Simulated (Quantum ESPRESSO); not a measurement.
# BeS (F-43m): phonons against volume, part 3 of 8

Aim: how the vibrations of BeS shift with volume, and the expansion that follows.

What experiment has found for this phase:
- heat capacity C_P per formula unit 34.2 J/mol/K and bulk modulus 105 GPa near room temperature (given in “High-Throughput Prediction of Finite-Temperature Properties using the Quasi-Harmonic Approximation”, 2016, arXiv:1603.06924)

Quantum ESPRESSO 7.5; DFT LDA, scalar-relativistic, plane waves, GBRV ultrasoft pseudopotentials.

So far. Step 2 (Probe on a coarse mesh): The start is under -3.2 GPa at this level and looks like an insulator or semiconductor on this mesh. Step 3 (Finding the static equilibrium): After the last step pw.x solved the final cell once more on a basis chosen for it, which moves the energy without moving the atoms.

The database entry behind the starting cell differs from later determinations by our own check (0.1 to 0.3 % short, probably kX units), so it need not match the best structure at ambient conditions.

### Step 4. Ground state at this cell

A tight ground state at this cell gives the energy of this member; its pressure is the stress at this cutoff, which can carry an offset from the finite basis.

Contents of scf.in:

```
 &control
    calculation='scf',
    prefix='x',
    outdir='./tmp',
    pseudo_dir='./pseudo',
    tprnfor=.true.,
    tstress=.true.,
 /
 &system
    ibrav=0,
    nat=2,
    ntyp=2,
    ecutwfc=45.0,
    ecutrho=270.0,
    occupations='fixed',
    nbnd=7,
 /
 &electrons
    conv_thr=1.0d-12,
    mixing_beta=0.7,
    electron_maxstep=100,
 /
ATOMIC_SPECIES
 Be      9.0122  Be.upf
 S      32.0600  S.upf
CELL_PARAMETERS angstrom
     0.000000000    2.398370032    2.398370032
     2.398370032    0.000000000    2.398370032
     2.398370032    2.398370032    0.000000000
ATOMIC_POSITIONS crystal
 Be     0.000000000   0.000000000   0.000000000
 S      0.250000000   0.250000000   0.250000000
K_POINTS automatic
 8 8 8 0 0 0
```

Command:

```bash
> OMP_NUM_THREADS=1 mpirun -n 8 pw.x -nk 8 -in scf.in > scf.out
```

What it wrote:

```text
[banner, memory and clock lines left out]
Program PWSCF v.7.5

     Message from routine setup:
     using ibrav=0 with symmetry is DISCOURAGED, use correct ibrav instead

     G-vector sticks info

     bravais-lattice index     =            0
     lattice parameter (alat)  =       6.4096  a.u.
     unit-cell volume          =     186.1981 (a.u.)^3
     number of atoms/cell      =            2
     number of atomic types    =            2
     number of electrons       =        10.00
     number of Kohn-Sham states=            7
     kinetic-energy cutoff     =      45.0000  Ry
     charge density cutoff     =     270.0000  Ry
     scf convergence threshold =      1.0E-12
     mixing beta               =       0.7000
     number of iterations used =            8  plain     mixing
     Exchange-correlation=  SLA  PZ   NOGX NOGC
                           (   1   1   0   0   0   0   0)

     celldm(1)=   6.409587  celldm(2)=   0.000000  celldm(3)=   0.000000
     celldm(4)=   0.000000  celldm(5)=   0.000000  celldm(6)=   0.000000

     crystal axes: (cart. coord. in units of alat)
               a(1) = (   0.000000   0.707107   0.707107 )
               a(2) = (   0.707107   0.000000   0.707107 )
               a(3) = (   0.707107   0.707107   0.000000 )

     reciprocal axes: (cart. coord. in units 2 pi/alat)
               b(1) = ( -0.707107  0.707107  0.707107 )
               b(2) = (  0.707107 -0.707107  0.707107 )
               b(3) = (  0.707107  0.707107 -0.707107 )

     PseudoPot. # 1 for Be read from file:
     ./pseudo/Be.upf
     Pseudo is Ultrasoft, Zval =  4.0
     Using radial grid of  769 points,  6 beta functions with:
                l(1) =   0
                l(2) =   0
                l(3) =   0
                l(4) =   1
                l(5) =   1
                l(6) =   2
     Q(r) pseudized with 10 coefficients,  rinner =    1.000   1.000   1.000
                                                       1.000   1.000

     PseudoPot. # 2 for S  read from file:
     ./pseudo/S.upf
     Pseudo is Ultrasoft + core correction, Zval =  6.0
     Using radial grid of  907 points,  6 beta functions with:
                l(1) =   0
                l(2) =   0
                l(3) =   1
                l(4) =   1
                l(5) =   2
                l(6) =   2
     Q(r) pseudized with  8 coefficients,  rinner =    1.300   1.300   1.300
                                                       1.300   1.300

     atomic species   valence    mass     pseudopotential
     Be                4.00     9.01220     Be( 1.00)
     S                 6.00    32.06000     S ( 1.00)

     24 Sym. Ops. (no inversion) found

   Cartesian axes

     site n.     atom                  positions (alat units)
         1        Be     tau(   1) = (   0.0000000   0.0000000   0.0000000  )
         2        S      tau(   2) = (   0.3535534   0.3535534   0.3535534  )

     number of k points=    29
                       cart. coord. in units 2pi/alat
        k(    1) = (   0.0000000   0.0000000   0.0000000), wk =   0.0039062
        k(    2) = (   0.0883883   0.0883883  -0.0883883), wk =   0.0312500
        k(    3) = (   0.1767767   0.1767767  -0.1767767), wk =   0.0312500
        k(    4) = (   0.2651650   0.2651650  -0.2651650), wk =   0.0312500
        k(    5) = (  -0.3535534  -0.3535534   0.3535534), wk =   0.0156250
        k(    6) = (   0.1767767   0.0000000   0.0000000), wk =   0.0234375
        k(    7) = (   0.2651650   0.0883883  -0.0883883), wk =   0.0937500
        k(    8) = (   0.3535534   0.1767767  -0.1767767), wk =   0.0937500
        k(    9) = (  -0.2651650  -0.4419417   0.4419417), wk =   0.0937500
        k(   10) = (  -0.1767767  -0.3535534   0.3535534), wk =   0.0937500
        k(   11) = (  -0.0883883  -0.2651650   0.2651650), wk =   0.0937500
        k(   12) = (   0.0000000  -0.1767767   0.1767767), wk =   0.0468750
        k(   13) = (   0.3535534   0.0000000   0.0000000), wk =   0.0234375
        k(   14) = (   0.4419417   0.0883883  -0.0883883), wk =   0.0937500
        k(   15) = (  -0.1767767  -0.5303301   0.5303301), wk =   0.0937500
        k(   16) = (  -0.0883883  -0.4419417   0.4419417), wk =   0.0937500
[...]
k(   22) = (   0.3535534   0.1767767   0.0000000), wk =   0.0937500
        k(   23) = (  -0.2651650  -0.4419417   0.6187184), wk =   0.1875000
        k(   24) = (  -0.1767767  -0.3535534   0.5303301), wk =   0.0937500
        k(   25) = (  -0.1767767  -0.5303301   0.7071068), wk =   0.0937500
        k(   26) = (  -0.0883883  -0.4419417   0.6187184), wk =   0.1875000
        k(   27) = (   0.0000000  -0.3535534   0.5303301), wk =   0.0937500
        k(   28) = (  -0.7071068   0.1767767  -0.0000000), wk =   0.0468750
        k(   29) = (  -0.7071068   0.3535534   0.0000000), wk =   0.0234375

     Dense  grid:    13851 G-vectors     FFT dimensions: (  36,  36,  36)

     Smooth grid:     7631 G-vectors     FFT dimensions: (  27,  27,  27)

     Initial potential from superposition of free atoms

     starting charge       9.9998, renormalised to      10.0000
     Starting wfcs are    9 randomized atomic wfcs

     per-process dynamical memory:    16.7 Mb

     Self-consistent Calculation

     iteration #  1     ecut=    45.00 Ry     beta= 0.70
     Davidson diagonalization with overlap
     ethr =  1.00E-02,  avg # of iterations =  4.1

     Threshold (ethr) on eigenvalues was too large:
     Diagonalizing with lowered threshold

     Davidson diagonalization with overlap
     ethr =  4.47E-04,  avg # of iterations =  2.2

     total energy              =     -52.24528341 Ry
     estimated scf accuracy    <       0.04625604 Ry

     iteration #  2     ecut=    45.00 Ry     beta= 0.70
     Davidson diagonalization with overlap
     ethr =  4.63E-04,  avg # of iterations =  2.0

     total energy              =     -52.24944228 Ry
     estimated scf accuracy    <       0.00189847 Ry

     iteration #  3     ecut=    45.00 Ry     beta= 0.70
     Davidson diagonalization with overlap
     ethr =  1.90E-05,  avg # of iterations =  6.4

     total energy              =     -52.24999781 Ry
     estimated scf accuracy    <       0.00004287 Ry

     iteration #  4     ecut=    45.00 Ry     beta= 0.70
     Davidson diagonalization with overlap
     ethr =  4.29E-07,  avg # of iterations =  7.1

     total energy              =     -52.25005100 Ry
     estimated scf accuracy    <       0.00000252 Ry

     iteration #  5     ecut=    45.00 Ry     beta= 0.70
     Davidson diagonalization with overlap
     ethr =  2.52E-08,  avg # of iterations =  3.9

     total energy              =     -52.25005212 Ry
     estimated scf accuracy    <       0.00000003 Ry

     iteration #  6     ecut=    45.00 Ry     beta= 0.70
     Davidson diagonalization with overlap
     ethr =  2.73E-10,  avg # of iterations =  7.0

     total energy              =     -52.25005221 Ry
     estimated scf accuracy    <          1.8E-09 Ry

     iteration #  7     ecut=    45.00 Ry     beta= 0.70
     Davidson diagonalization with overlap
     ethr =  1.78E-11,  avg # of iterations =  3.8

     total energy              =     -52.25005221 Ry
     estimated scf accuracy    <          1.8E-10 Ry

     iteration #  8     ecut=    45.00 Ry     beta= 0.70
     Davidson diagonalization with overlap
     ethr =  1.75E-12,  avg # of iterations =  4.1

     total energy              =     -52.25005221 Ry
     estimated scf accuracy    <          3.0E-12 Ry

     iteration #  9     ecut=    45.00 Ry     beta= 0.70
     Davidson diagonalization with overlap
     ethr =  1.00E-13,  avg # of iterations =  4.1

     End of self-consistent calculation

          k = 0.0000 0.0000 0.0000 (   941 PWs)   bands (ev):

   -91.4187  -8.1680   5.7231   5.7231   5.7231  11.2269  11.2269

          k = 0.0884 0.0884-0.0884 (   932 PWs)   bands (ev):

   -91.4187  -7.9819   4.4641   5.5091   5.5091  11.2174  11.5995

          k = 0.1768 0.1768-0.1768 (   941 PWs)   bands (ev):

   -91.4186  -7.4665   2.2722   5.0879   5.0879  11.2131  12.1563

          k = 0.2652 0.2652-0.2652 (   941 PWs)   bands (ev):

   -91.4186  -6.8025   0.4304   4.7524   4.7524  11.1960  12.2051

          k =-0.3536-0.3536 0.3536 (   960 PWs)   bands (ev):

   -91.4186  -6.4500  -0.3335   4.6307   4.6307  11.1846  12.1197

          k = 0.1768 0.0000 0.0000 (   937 PWs)   bands (ev):

   -91.4187  -7.9200   4.7322   5.0898   5.0898  10.7548  12.2254

          k = 0.2652 0.0884-0.0884 (   945 PWs)   bands (ev):

   -91.4187  -7.5132   2.9708   4.5913   4.8228  10.8603  12.5654

          k = 0.3536 0.1768-0.1768 (   956 PWs)   bands (ev):

   -91.4186  -6.8846   1.0723   4.2952   4.3406  11.1179  12.6211

          k =-0.2652-0.4419 0.4419 (   946 PWs)   bands (ev):

   -91.4186  -6.3840  -0.0611   3.9061   4.2972  11.2438  12.5017

          k =-0.1768-0.3536 0.3536 (   948 PWs)   bands (ev):

   -91.4186  -6.5045   0.1897   3.7136   4.5844  11.5297  12.4923

          k =-0.0884-0.2652 0.2652 (   946 PWs)   bands (ev):

   -91.4186  -7.1070   1.6439   3.8608   5.0559  11.7851  12.3902

          k = 0.0000-0.1768 0.1768 (   941 PWs)   bands (ev):

   -91.4187  -7.6849   3.4332   4.4906   5.4806  11.6043  11.7983

          k = 0.3536 0.0000 0.0000 (   950 PWs)   bands (ev):

   -91.4186  -7.2337   2.9101   4.0079   4.0079   9.9690  12.2026

          k = 0.4419 0.0884-0.0884 (   953 PWs)   bands (ev):

   -91.4186  -6.7128   1.6569   3.4333   3.6549   9.9884  11.9851

          k =-0.1768-0.5303 0.5303 (   948 PWs)   bands (ev):

   -91.4186  -6.2023   0.6110   2.6688   3.6450  10.2550  13.3798

          k =-0.0884-0.4419 0.4419 (   953 PWs)   bands (ev):

   -91.4186  -6.1229   0.4780   2.1864   3.9759  10.7058  14.3389

          k = 0.0000-0.3536 0.3536 (   959 PWs)   bands (ev):

[...]
k = 0.5303-0.0000 0.0000 (   954 PWs)   bands (ev):

[...]
k =-0.0884-0.6187 0.6187 (   959 PWs)   bands (ev):

[...]
k = 0.0000-0.5303 0.5303 (   955 PWs)   bands (ev):

[...]
k =-0.7071 0.0000 0.0000 (   950 PWs)   bands (ev):

[...]
k = 0.3536 0.1768 0.0000 (   947 PWs)   bands (ev):

   -91.4186  -7.0436   2.0465   3.4530   4.5367  11.0855  12.8975

          k =-0.2652-0.4419 0.6187 (   945 PWs)   bands (ev):

   -91.4186  -6.4564   0.8165   2.9091   4.0327  11.5571  12.4279

          k =-0.1768-0.3536 0.5303 (   948 PWs)   bands (ev):

   -91.4186  -6.1563   0.2227   2.8202   3.7693  11.6158  12.2495

          k =-0.1768-0.5303 0.7071 (   952 PWs)   bands (ev):

   -91.4186  -6.2466   1.1078   2.6878   3.1597  10.2554  11.8629

          k =-0.0884-0.4419 0.6187 (   949 PWs)   bands (ev):

   -91.4186  -5.9289   0.8691   1.8959   2.9627  10.8972  13.1845

          k = 0.0000-0.3536 0.5303 (   944 PWs)   bands (ev):

   -91.4186  -6.0328   0.9225   1.7459   3.3802  11.5061  13.1951

          k =-0.7071 0.1768-0.0000 (   960 PWs)   bands (ev):

   -91.4186  -5.8419   0.7674   2.4272   2.5049   9.8478  11.5395

          k =-0.7071 0.3536 0.0000 (   952 PWs)   bands (ev):

   -91.4186  -5.8091   1.3560   1.6144   2.1516  12.0453  14.0921

     highest occupied, lowest unoccupied level (ev):     5.7231    8.5469

!    total energy              =     -52.25005221 Ry
     estimated scf accuracy    <          5.8E-13 Ry

     The total energy is the sum of the following terms:
     one-electron contribution =     -16.21402783 Ry
     hartree contribution      =       7.83349018 Ry
     xc contribution           =     -13.32122283 Ry
     ewald contribution        =     -30.54829173 Ry

     convergence has been achieved in   9 iterations

     Forces acting on atoms (cartesian axes, Ry/au):

     atom    1 type  1   force =    -0.00000000   -0.00000000    0.00000000
     atom    2 type  2   force =    -0.00000000    0.00000000   -0.00000000

     Total force =     0.000000     Total SCF correction =     0.000000

     Computing stress (Cartesian axis) and pressure

          total   stress  (Ry/bohr**3)                   (kbar)     P=       -0.11
  -0.00000072  -0.00000000  -0.00000000           -0.11       -0.00       -0.00
  -0.00000000  -0.00000072  -0.00000000           -0.00       -0.11       -0.00
  -0.00000000  -0.00000000  -0.00000072           -0.00       -0.00       -0.11

     XML data file, charge density, pseudopotentials, collected wavefunctions
```

Elapsed: 2 s, on 8 MPI ranks of Arm Neoverse V1, shared host; 15 s of CPU time.

On a basis chosen for the relaxed cell the pressure is -0.011 GPa, small enough for phonons.

(Continued in part 4 of 8.)

[Logs are printed without paths, hosts, clocks, repeated set-up lines and the standing remarks that a program may print on its own settings, such as how far it seeks lower states.]

[Hosts, paths, dates, database ids (printed as entryN), source tags and the programs' standing remarks are cut or masked in the printed files.]

[A step with changed settings may run another functional than the one named; its input shows which.]

[Of the runs on displaced cells, only some may be shown.]
